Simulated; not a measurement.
**The substitutional impurity O_C in SiC (P6_3mc) at charge 0**

One charge state (0) of a substitutional impurity in SiC (P6_3mc), run in a cell of 108 host atoms with 1 C taken out and 1 O put in.

Calculated with an electronic-structure code; plane-wave PAW DFT, r2SCAN; relaxation and single points of a defect supercell.

## (1) The structure

The cell holds 108 atoms: 54 Si, 53 C and 1 O. Its edges and angles: a = 9.236 Å, b = 9.236 Å, c = 15.108 Å, α = 90.0°, β = 90.0°, γ = 120.0°. It derives from SiC (space group P6_3mc). Nearest the centre at fractional (0.556, 0.444, 0.542): O59 at 0.00 Å, Si89 at 1.89 Å, Si53 at 1.89 Å, Si101 at 1.89 Å, Si51 at 1.89 Å, C23 at 3.08 Å, C47 at 3.08 Å, C11 at 3.08 Å.

The host's dielectric constants go in as inputs: (7.09, 7.09, 7.35) for the electrons alone, (10.43, 10.43, 10.95) with the ions, computed on the host (DFPT, PBEsol, on the r2SCAN cell), and a cell off the functional's own equilibrium shifts the ionic part.

The cell's shortest repeat is 9.2 Å.

The run is spin-polarised, with the moment locked to 2 μB.

## (2) Relaxation, r2SCAN

Random displacements of about 0.05 Å break the site symmetry at the start, so that the relaxation can reach a distorted minimum if there is one. Forces are taken at one point at (¼, ¼, ¼). The moment is locked at 2 μB to get this spin state; other moments, where tried, are runs of their own.

Input file q0_M2.relax/input.yaml:

```yaml
crystal:
  lattice:
    - [3.07866498, 0.0, 0.0]
    - [-1.53933249, 2.66620208, 0.0]
    - [0.0, 0.0, 15.1078644]
  atoms:
    - { symbol: Si, position: [0.33333333, 0.66666667, 0.8329854] }
    - { symbol: Si, position: [0.66666667, 0.33333333, 0.3329854] }
    - { symbol: Si, position: [0.66666667, 0.33333333, 0.66650102] }
    - { symbol: Si, position: [0.33333333, 0.66666667, 0.16650102] }
    - { symbol: Si, position: [0.0, 0.0, 0.49972248] }
    - { symbol: Si, position: [0.0, 0.0, 0.99972248] }
    - { symbol: C, position: [0.0, 0.0, 0.87436694] }
    - { symbol: C, position: [0.0, 0.0, 0.37436694] }
    - { symbol: C, position: [0.33333333, 0.66666667, 0.70799668] }
    - { symbol: C, position: [0.66666667, 0.33333333, 0.20799668] }
    - { symbol: C, position: [0.66666667, 0.33333333, 0.54152848] }
    - { symbol: C, position: [0.33333333, 0.66666667, 0.04152848] }
  supercell: [3, 3, 1]
  defects: [{ substitution: { at: 58, symbol: O } }]
basis:
  ecutwfc: 500
  xc_grid: 2
hamiltonian:
  xc: r2scan
  pseudopotentials: { kind: paw, paw: { folder: soft_1 } }
kpoints:
  mp_grid: { grid: [1, 1, 1], shift: [0.25, 0.25, 0.25] }
magnetization:
  spin_polarized: true
  initial_magnetization: 2
  spin_locking: { lock_magnetization: hard }
scf:
  occupations: { method: fixed }
  max_iter: 80
output:
  forces: true
  charged_corrections:
    epsilon: [7.09, 7.09, 7.35]
    static_epsilon: [10.43, 10.43, 10.95]
relax:
  f_tol: 0.02
  max_steps: 80
  random_displacement: { amplitude: 0.05, seed: 8012 }
checkpoint:
  write: "../q0_M2.relax.run"
  compress: false
  write_wavefunctions: true
  write_every: 100000
```

Command:

```sh
$ dft run input.yaml --threads 4 --pin off --max-ram 15073MiB --backend cpu --events-out ev --progress --plain --runs-dir out
```

Numbers of over 12 decimals in the logs are rounded to 6 here.

What it wrote:

```text
[... repeated set-up lines and file paths are left out, and long positions are rounded to six places ...]
Warning: This run holds its total moment fixed (magnetization.spin_locking.lock_magnetization: hard) and mixes its density by anderson or broyden (scf.mixing.algorithm, typed or taken by auto). [...]
Engine: dft, x86_64-unknown-linux-gnu
Pseudopotentials: kind: paw
Pseudopotential: Si, paw, valence charge 4, recommended cutoff 500 eV (meta_gga), soft_1/Si.paw
Pseudopotential: C, paw, valence charge 4, recommended cutoff 500 eV (meta_gga), soft_1/C.paw
Pseudopotential: O, paw, valence charge 6, recommended cutoff 500 eV (meta_gga), soft_1/O.paw
Functional definition: r2SCAN
  parameter k0 = 0.174
  parameter k1 = 0.065
  parameter a1 = 4.9479
  exchange = r2scan_x(k0 = k0, k1 = k1, a1 = a1)
  correlation = r2scan_c
Crystal: 108 atoms, lattice volume = 1116.095 Å³
Basis set: ecut = 500 eV, 28399 PW (Γ), exchange–correlation on 144×144×240 points (8 copies of the dense FFT grid, shifted against one another)
Bands: 326, of which v1, the nominal top of the filled ones, is band 217 counted from 1 (216 counted from 0)
Symmetry: 1 space group operations
k-points: 1
Non-local potential: Si, projectors of the file, l = 0: 2, l = 1: 2, l = 2: 1
Non-local potential: C, projectors of the file, l = 0: 2, l = 1: 2, l = 2: 1
Non-local potential: O, projectors of the file, l = 0: 2, l = 1: 2, l = 2: 1
PAW form: soft (Blöchl's): semilocal exchange-correlation on the pseudo side does not see the compensation charge
PAW frozen core: Si, regenerated for the run's functional (the file was generated under x = pbe(κ = 0.804, μ = 0.219515), c = pbe(β = 0.066725))
PAW frozen core: C, regenerated for the run's functional (the file was generated under x = pbe(κ = 0.804, μ = 0.219515), c = pbe(β = 0.066725))
PAW frozen core: O, regenerated for the run's functional (the file was generated under x = pbe(κ = 0.804, μ = 0.219515), c = pbe(β = 0.066725))
PAW one-centre angular grid: Si, 302 points (default); XC on 160 Gauss nodes
PAW one-centre angular grid: C, 302 points (default); XC on 219 of its mesh's 2255 points in the sphere
PAW one-centre angular grid: O, 302 points (default); XC on 160 Gauss nodes
Initial density: superposition of atomic densities (chi_scale 0.1, normalization cell, long waves kept (reshape's long-wave potential 0.70 eV rms))
Starting moments: Σ|m| = 2 μB on 108 of 108 sites
Initial wavefunctions: pseudopotential atomic-orbital guess
Functional: x = r2scan, c = r2scan; τ floored in thin density (d = 2e-4 eV/Å³)
SCF iter   1: F=—  HF=-48531.957999 eV  |F-HF|=—  |Δ(HF+E_count)|=         —  Δρ=7.43e-2 (↑7.34e-2 ↓7.43e-2)  dr2=3.47e2  dr2_τ=7.59e0  dr2_m=1.86e-2  M=2.000 μB ∫|m|=2.002 μB  β_m=1.20  ethr=3.10e-3  ⟨swp⟩=5.0  Hψ=2218  notcnv=0  defer=210
preconditioner: auto → Resta (q_TF=auto, 2.331 Å⁻¹)  ε∞=3.8  [insulator: Δε(μ)=0.523 eV  Ē_g=13.739 eV  n_scr=244 (ndim 8)  ℏωp=23.2 eV  f_vac=0.000  ε∞_Penn≈3.8]
spin=Collinear: Resta preconditioning applied to the charge; magnetization (m = ρ↑ − ρ↓) channel mixes plain (no charge-response kernel on spin).
SCF iter   2: F=—  HF=-48465.703345 eV  |F-HF|=—  |Δ(HF+E_count)|=    6.63e1  Δρ=4.22e-2 (↑4.21e-2 ↓4.22e-2)  dr2=1.08e2  dr2_τ=4.42e-1  dr2_m=1.23e-2  M=2.000 μB ∫|m|=2.099 μB  β_m=1.20  ethr=3.10e-3  ⟨swp⟩=3.0  Hψ=1324  notcnv=0  defer=210  κ⁻¹=1.0e0(r=1)
SCF iter   3: F=—  HF=-48444.879524 eV  |F-HF|=—  |Δ(HF+E_count)|=    2.08e1  Δρ=1.71e-2 (↑1.71e-2 ↓1.70e-2)  dr2=1.12e1  dr2_τ=5.36e-2  dr2_m=1.27e-2  M=2.000 μB ∫|m|=2.210 μB  β_m=1.20  ethr=3.10e-3  ⟨swp⟩=4.5  Hψ=1131  notcnv=0  defer=212  κ⁻¹=6.4e-2(r=2)
SCF iter   4: F=—  HF=-48445.271434 eV  |F-HF|=—  |Δ(HF+E_count)|=   3.92e-1  Δρ=1.10e-2 (↑1.09e-2 ↓1.10e-2)  dr2=3.47e0  dr2_τ=1.70e-2  dr2_m=1.23e-3  M=2.000 μB ∫|m|=2.175 μB  β_m=1.20  ethr=2.59e-3  ⟨swp⟩=2.5  Hψ=1053  notcnv=0  defer=213  κ⁻¹=1.0e-2(r=3)
SCF iter   5: F=—  HF=-48445.671752 eV  |F-HF|=—  |Δ(HF+E_count)|=   4.00e-1  Δρ=4.61e-3 (↑4.61e-3 ↓4.60e-3)  dr2=6.83e-1  dr2_τ=3.65e-3  dr2_m=1.14e-3  M=2.000 μB ∫|m|=2.157 μB  β_m=1.20  ethr=8.00e-4  ⟨swp⟩=3.0  Hψ=887  notcnv=0  defer=214  κ⁻¹=1.1e-3(r=4)
SCF iter   6: F=—  HF=-48445.765171 eV  |F-HF|=—  |Δ(HF+E_count)|=   9.34e-2  Δρ=1.60e-3 (↑1.60e-3 ↓1.60e-3)  dr2=8.22e-2  dr2_τ=6.28e-4  dr2_m=6.54e-4  M=2.000 μB ∫|m|=2.152 μB  β_m=1.20  ethr=1.57e-4  ⟨swp⟩=3.0  Hψ=889  notcnv=0  defer=214  κ⁻¹=4.1e-4(r=5)
SCF iter   7: F=—  HF=-48445.774656 eV  |F-HF|=—  |Δ(HF+E_count)|=   9.49e-3  Δρ=5.36e-4 (↑5.36e-4 ↓5.34e-4)  dr2=9.48e-3  dr2_τ=6.09e-5  dr2_m=4.17e-5  M=2.000 μB ∫|m|=2.141 μB  β_m=1.20  ethr=1.89e-5  ⟨swp⟩=2.5  Hψ=827  notcnv=0  defer=214  κ⁻¹=2.7e-5(r=6)
SCF iter   8: F=—  HF=-48445.776033 eV  |F-HF|=—  |Δ(HF+E_count)|=   1.38e-3  Δρ=3.35e-4 (↑3.34e-4 ↓3.35e-4)  dr2=2.90e-3  dr2_τ=2.10e-5  dr2_m=1.82e-5  M=2.000 μB ∫|m|=2.143 μB  β_m=1.20  ethr=2.18e-6  ⟨swp⟩=2.5  Hψ=983  notcnv=0  defer=214  κ⁻¹=7.8e-6(r=7)
SCF iter   9: F=—  HF=-48445.777051 eV  |F-HF|=—  |Δ(HF+E_count)|=   1.02e-3  Δρ=1.07e-4 (↑1.01e-4 ↓1.07e-4)  dr2=3.65e-4  dr2_τ=2.09e-6  dr2_m=3.84e-6  M=2.000 μB ∫|m|=2.144 μB  β_m=1.20  ethr=6.67e-7  ⟨swp⟩=2.5  Hψ=882  notcnv=0  defer=214  κ⁻¹=1.2e-6(r=8)
SCF iter  10: F=—  HF=-48445.777194 eV  |F-HF|=—  |Δ(HF+E_count)|=   1.43e-4  Δρ=4.03e-5 (↑4.03e-5 ↓3.82e-5)  dr2=6.35e-5  dr2_τ=3.65e-7  dr2_m=1.43e-6  M=2.000 μB ∫|m|=2.142 μB  β_m=1.20  ethr=8.42e-8  ⟨swp⟩=2.5  Hψ=825  notcnv=0  defer=214  κ⁻¹=8.0e-7(r=8)
SCF iter  11: F=—  HF=-48445.777210 eV  |F-HF|=—  |Δ(HF+E_count)|=   1.57e-5  Δρ=1.70e-5 (↑1.70e-5 ↓1.66e-5)  dr2=1.18e-5  dr2_τ=5.72e-8  dr2_m=9.62e-8  M=2.000 μB ∫|m|=2.142 μB  β_m=1.20  ethr=1.46e-8  ⟨swp⟩=2.5  Hψ=879  notcnv=0  defer=214  κ⁻¹=1.1e-6(r=8)
SCF iter  12: F=—  HF=-48445.777209 eV  |F-HF|=—  |Δ(HF+E_count)|=   6.62e-7  Δρ=8.92e-6 (↑8.37e-6 ↓8.92e-6)  dr2=2.93e-6  dr2_τ=1.60e-8  dr2_m=5.35e-8  M=2.000 μB ∫|m|=2.143 μB  β_m=1.20  ethr=2.30e-9  ⟨swp⟩=4.0  Hψ=1521  notcnv=0  κ⁻¹=9.0e-7(r=8)
SCF iter  13: F=-48445.777209 eV  HF=-48445.777209 eV  |F-HF|=8.29e-8  |Δ(HF+E_count)|=   4.08e-7  Δρ=3.54e-6 (↑3.54e-6 ↓3.45e-6)  dr2=4.64e-7  dr2_τ=2.55e-9  dr2_m=6.93e-9  M=2.000 μB ∫|m|=2.143 μB  ethr=6.75e-10  ⟨swp⟩=3.5  Hψ=1422  notcnv=0
SCF 1 converged in 13 iterations: F = -48445.777209 eV  dr2 = 4.64e-7
  greatest PAW one-centre occupation: 0.899 electrons in one spin orbital (limit 2), on the O atom at site 58 (counted from 0), in its partial waves of l = 0
relax step   1: F+E_penalty+E_count = -48445.77720944 eV  Δ(F+E_penalty+E_count) = +0.000e0 eV  max|allowed force component| = 3.123e0 eV/Å  Δτ_max = 0.0000 Å  (13 SCF iters, dr2 threshold 1.00e-5 eV, accepted)
[... the SCF cycles and remarks between the steps are left out from here to the last step ...]
relax step   2: F+E_penalty+E_count = -48448.62879090 eV  Δ(F+E_penalty+E_count) = -2.852e0 eV  max|allowed force component| = 1.659e0 eV/Å  Δτ_max = 0.0775 Å  (8 SCF iters, dr2 threshold 1.00e-4 eV, accepted)
relax step   3: F+E_penalty+E_count = -48449.59309631 eV  Δ(F+E_penalty+E_count) = -9.643e-1 eV  max|allowed force component| = 4.192e-1 eV/Å  Δτ_max = 0.2000 Å  (8 SCF iters, dr2 threshold 1.00e-4 eV, accepted)
relax step   4: F+E_penalty+E_count = -48449.65469137 eV  Δ(F+E_penalty+E_count) = -6.160e-2 eV  max|allowed force component| = 2.210e-1 eV/Å  Δτ_max = 0.1243 Å  (9 SCF iters, dr2 threshold 1.12e-5 eV, accepted)
relax step   5: F+E_penalty+E_count = -48449.66176807 eV  Δ(F+E_penalty+E_count) = -7.077e-3 eV  max|allowed force component| = 1.498e-1 eV/Å  Δτ_max = 0.0310 Å  (8 SCF iters, dr2 threshold 3.12e-6 eV, accepted)
relax step   6: F+E_penalty+E_count = -48449.66451882 eV  Δ(F+E_penalty+E_count) = -2.751e-3 eV  max|allowed force component| = 7.615e-2 eV/Å  Δτ_max = 0.0167 Å  (7 SCF iters, dr2 threshold 6.24e-6 eV, accepted)
relax step   7: F+E_penalty+E_count = -48449.66604621 eV  Δ(F+E_penalty+E_count) = -1.527e-3 eV  max|allowed force component| = 1.278e-2 eV/Å  Δτ_max = 0.0136 Å  (7 SCF iters, dr2 threshold 1.50e-6 eV, accepted)
iter 1 solved again at ethr=7.48e-11 eV; its pass at ethr=3.10e-3 eV (dr2=3.25e-7 eV) is discarded
SCF iter   1: F=—  HF=-48449.666046 eV  |F-HF|=—  |Δ(HF+E_count)|=         —  Δρ=3.21e-6 (↑3.13e-6 ↓3.21e-6)  dr2=3.25e-7  dr2_τ=1.54e-9  dr2_m=2.11e-9  M=2.000 μB ∫|m|=2.190 μB  β_m=1.20  ethr=7.48e-11  ⟨swp⟩=1.0  Hψ=1470  notcnv=0  defer=209
SCF iter   2: F=—  HF=-48449.666046 eV  |F-HF|=—  |Δ(HF+E_count)|=   6.52e-8  Δρ=2.37e-6 (↑2.35e-6 ↓2.37e-6)  dr2=1.69e-7  dr2_τ=8.34e-10  dr2_m=2.34e-10  M=2.000 μB ∫|m|=2.190 μB  β_m=1.20  ethr=7.48e-11  ⟨swp⟩=1.5  Hψ=445  notcnv=0  defer=209  κ⁻¹=1.0e0(r=1)
SCF iter   3: F=-48449.666046 eV  HF=-48449.666046 eV  |F-HF|=1.62e-8  |Δ(HF+E_count)|=   8.91e-8  Δρ=8.83e-7 (↑8.83e-7 ↓8.73e-7)  dr2=2.72e-8  dr2_τ=1.79e-10  dr2_m=2.93e-10  M=2.000 μB ∫|m|=2.190 μB  ethr=2.30e-11  ⟨swp⟩=4.0  Hψ=1691  notcnv=0
SCF 8 converged in 3 iterations: F = -48449.666046 eV  dr2 = 2.72e-8
relax step   8: F+E_penalty+E_count = -48449.66604629 eV  Δ(F+E_penalty+E_count) = -7.986e-8 eV  max|allowed force component| = 1.280e-2 eV/Å  Δτ_max = 0.0000 Å  (3 SCF iters, accepted)
NSCF: frozen V_eff on 1 k-points
the band table was solved once a step of the walk had ended and its energy, with any forces and stress, was formed, with the checks that follow a solve (3541 applications of the Hamiltonian). They found nothing against the state; [...]
iter 1 solved again at ethr=6.28e-12 eV; its pass at ethr=3.10e-3 eV (dr2=2.73e-8 eV) is discarded
SCF iter   1: F=—  HF=-48449.666046 eV  |F-HF|=—  |Δ(HF+E_count)|=         —  Δρ=8.83e-7 (↑8.83e-7 ↓8.73e-7)  dr2=2.72e-8  dr2_τ=1.79e-10  dr2_m=2.93e-10  M=2.000 μB ∫|m|=2.190 μB  β_m=1.20  ethr=6.28e-12  ⟨swp⟩=1.0  Hψ=1810  notcnv=0
SCF iter   2: F=-48449.666046 eV  HF=-48449.666046 eV  |F-HF|=1.12e-8  |Δ(HF+E_count)|=   8.59e-9  Δρ=6.78e-7 (↑6.78e-7 ↓6.67e-7)  dr2=1.59e-8  dr2_τ=6.81e-11  dr2_m=1.45e-11  M=2.000 μB ∫|m|=2.190 μB  ethr=6.27e-12  ⟨swp⟩=2.5  Hψ=1095  notcnv=0
SCF 9 converged in 2 iterations: F = -48449.666046 eV  dr2 = 1.59e-8
NSCF: frozen V_eff on 1 k-points
the band table was solved once a step of the walk had ended and its energy, with any forces and stress, was formed, with the checks that follow a solve (2108 applications of the Hamiltonian). They found nothing against the state; [...]
SCF converged after 2 iterations
Stability not checked: this state was not tested for a lower state beside it, because the mixer in use, unlike msr1, does not test its closes by its own steps (another_mixer; see scf.mixing.algorithm and scf.lower_state_search)
Magnetization: 2.0000 μB (218.0000 up, 216.0000 down)
Absolute magnetization: 2.1955 μB (∫|ρ↑−ρ↓|, with the PAW one-centre terms)
Spin contamination: 0.0079 ħ² per cell (⟨S²⟩ above its minimum at these occupations)
Per-site moments (μB) at R_I (Å): [(0.00185576, 0.775071), (0.00185381, 0.774514), (0.00497266, 0.774027), [... 105 left out ...]
Free energy (F): -48449.666046 eV
Harris-Foulkes:  -48449.666046 eV  (|F-HF|=1.12e-8)
Internal energy: -48449.666046 eV  (E = F + TS)
E sigma→0 (E₀):  -48449.666046 eV
Fermi energy:    11.979901 (↑ 12.106516, ↓ 9.084072) eV
--- Per-component energies (eV) ---
  E_band       = 1343.374600
  E_kinetic    = 7293.442536
  E_local      = -5443.705590  (includes V_loc(G=0)·N_el)
  E_nonlocal   = 2406.816184
  E_hartree    = 1864.757814
  E_xc         = -5502.013083
  E_vxc        = -6401.292095  (∫ρ·V_xc dr)
  E_paw        = -33536.998134  (= ΣΔE_a)
  E_vpaw       = -541.306817  (= ΣTr[D̂ρ^β])
  E_aug_tail   = 0.001065  (compensation charges beyond the density's cutoff)
  E_vtau       = 299.903742  (kinetic-family band-sum trace: ∫τ·v_τ [+ j·A + Jᵃ·Aᵃ] dr)
  E_ewald      = -15526.494493
  E_core_change = -5.472344  (= ΣΔE_core)
  E_smearing   = -0.000000  (= −TS)
  E_closure    = -0.000000  (closes the sum)
  Σ components = -48449.666046   (vs F -48449.666046, Δ=0.00e0)
--- Forces (eV/Å), atoms counted from 1 ---
  atom   1  Si    -0.00023225     0.00028217    -0.00100812
  atom   2  Si    -0.00091203     0.00028313     0.00048758
  [... 8 atoms left out ...]
  atom  11  C      0.00119662     0.00093394     0.00062798
  [... 11 atoms left out ...]
  atom  23  C      0.00232143    -0.00213218    -0.00195832
  [... 23 atoms left out ...]
  atom  47  C      0.00756919    -0.00467883    -0.00332266
  [... 3 atoms left out ...]
  atom  51  Si    -0.00501375     0.00215114    -0.01353551
  [... 1 atom left out ...]
  atom  53  Si    -0.00350733     0.00168399     0.00071593
  [... 5 atoms left out ...]
  atom  59  O     -0.01273271     0.00829988     0.01187116
  [... 11 atoms left out ...]
  atom  71  C      0.00130785    -0.00184341    -0.00080733
  [... 17 atoms left out ...]
  atom  89  Si     0.00174853    -0.00010050    -0.00472854
  [... 11 atoms left out ...]
  atom 101  Si    -0.00035294     0.00000957     0.00010529
  [... 5 atoms left out ...]
  atom 107  C     -0.00128770    -0.00254522    -0.00047290
  [... 1 atom left out ...]
  max |Σ_I F_I| component: 7.84e-2 eV/Å
--- Band table (eV) ---
  k-point 0 ↑: bands = ["-12.6930", "-6.4264", "-6.1555", "-5.9962", [... 318 left out ...] "18.0922", "18.1117", "18.1405", "18.1823"]
  k-point 0 ↓: bands = ["-12.5787", "-6.3953", "-6.1295", "-5.9555", [... 318 left out ...] "18.1288", "18.1490", "18.1767", "18.2177"]
--- Relaxed structure (8 steps of the walk, 8 accepted, 0 SCFs on fresh bases) ---
  F+E_penalty+E_count = -48449.66604629 eV   max|allowed force component| = 1.280e-2 eV/Å
  atoms:
    - { symbol: Si, position: [0.111117, 0.221095, 0.833509] }
    - { symbol: Si, position: [0.221284, 0.110648, 0.333287] }
    [... 8 atoms left out ...]
    - { symbol: C, position: [0.224175, 0.113015, 0.542392] }
    [... 11 atoms left out ...]
    - { symbol: C, position: [0.221624, 0.444558, 0.542552] }
    [... 23 atoms left out ...]
    - { symbol: C, position: [0.552579, 0.106016, 0.542539] }
    [... 3 atoms left out ...]
    - { symbol: Si, position: [0.553001, 0.446492, 0.672132] }
    [... 1 atom left out ...]
    - { symbol: Si, position: [0.323816, 0.331680, 0.499667] }
    [... 5 atoms left out ...]
    - { symbol: O, position: [0.538685, 0.460189, 0.548244] }
    [... 11 atoms left out ...]
    - { symbol: C, position: [0.553970, 0.776919, 0.542602] }
    [... 17 atoms left out ...]
    - { symbol: Si, position: [0.684331, 0.314785, 0.493333] }
    [... 11 atoms left out ...]
    - { symbol: Si, position: [0.667254, 0.675155, 0.499778] }
    [... 5 atoms left out ...]
    - { symbol: C, position: [0.886057, 0.774893, 0.542359] }
    [... 1 atom left out ...]
```

Run time: 3.9 min. Hardware: 4 threads of Intel Xeon Platinum 8488C (Sapphire Rapids), shared host; peak memory 5.4 GiB.

Relaxation path:

```csv
step,energy less that of the first step (eV),largest force component (eV/Å)
1,0.0000,3.1226
2,-2.8516,1.6595
3,-3.8159,0.4192
4,-3.8775,0.2210
5,-3.8846,0.1498
6,-3.8873,0.0762
7,-3.8888,0.0128
8,-3.8888,0.0128
```

The atoms that moved most (Å, from the sites as typed, ahead of the random displacement, the mean shift of all atoms taken out):

```csv
atom,dx,dy,dz,length
Si89,0.251,-0.145,-0.102,0.307
O59,-0.226,0.130,0.096,0.278
Si51,-0.031,0.020,0.080,0.088
Si53,-0.078,-0.009,-0.006,0.079
Si101,-0.032,0.072,-0.005,0.079
C95,0.030,0.021,0.012,0.038
C47,-0.002,-0.037,0.010,0.038
C104,-0.012,-0.013,0.029,0.034
```

The largest force component ends at 0.0128 eV/Å, within the tolerance of 0.02 eV/Å. The energy fell by 3.89 eV, counted from the randomly displaced start.

Neighbours of O59 at the end:

```
 atom  distance (Å)
 Si53         1.879
Si101         1.879
 Si51         1.885
 Si89         2.471
  C71         2.859
  C23         2.860
  C57         2.872
  C45         3.057
  C93         3.060
  C11         3.068
 C107         3.070
 C104         3.072
  C56         3.074
```

(Part 1 of 2 ends here.)

[Logs are printed without paths, hosts, clocks, repeated set-up lines and the standing remarks that a program may print on its own settings, such as how far it seeks lower states.]

[Hosts, paths, dates, database ids (printed as entryN), source tags and the programs' standing remarks are cut or masked in the printed files.]

[A defect's name tells the site on which it was built; relaxed atoms can leave that site.]

[For some hosts the program warned that the k-mesh of the response run may be too coarse for force constants and the static dielectric constant; such warnings are not shown here.]
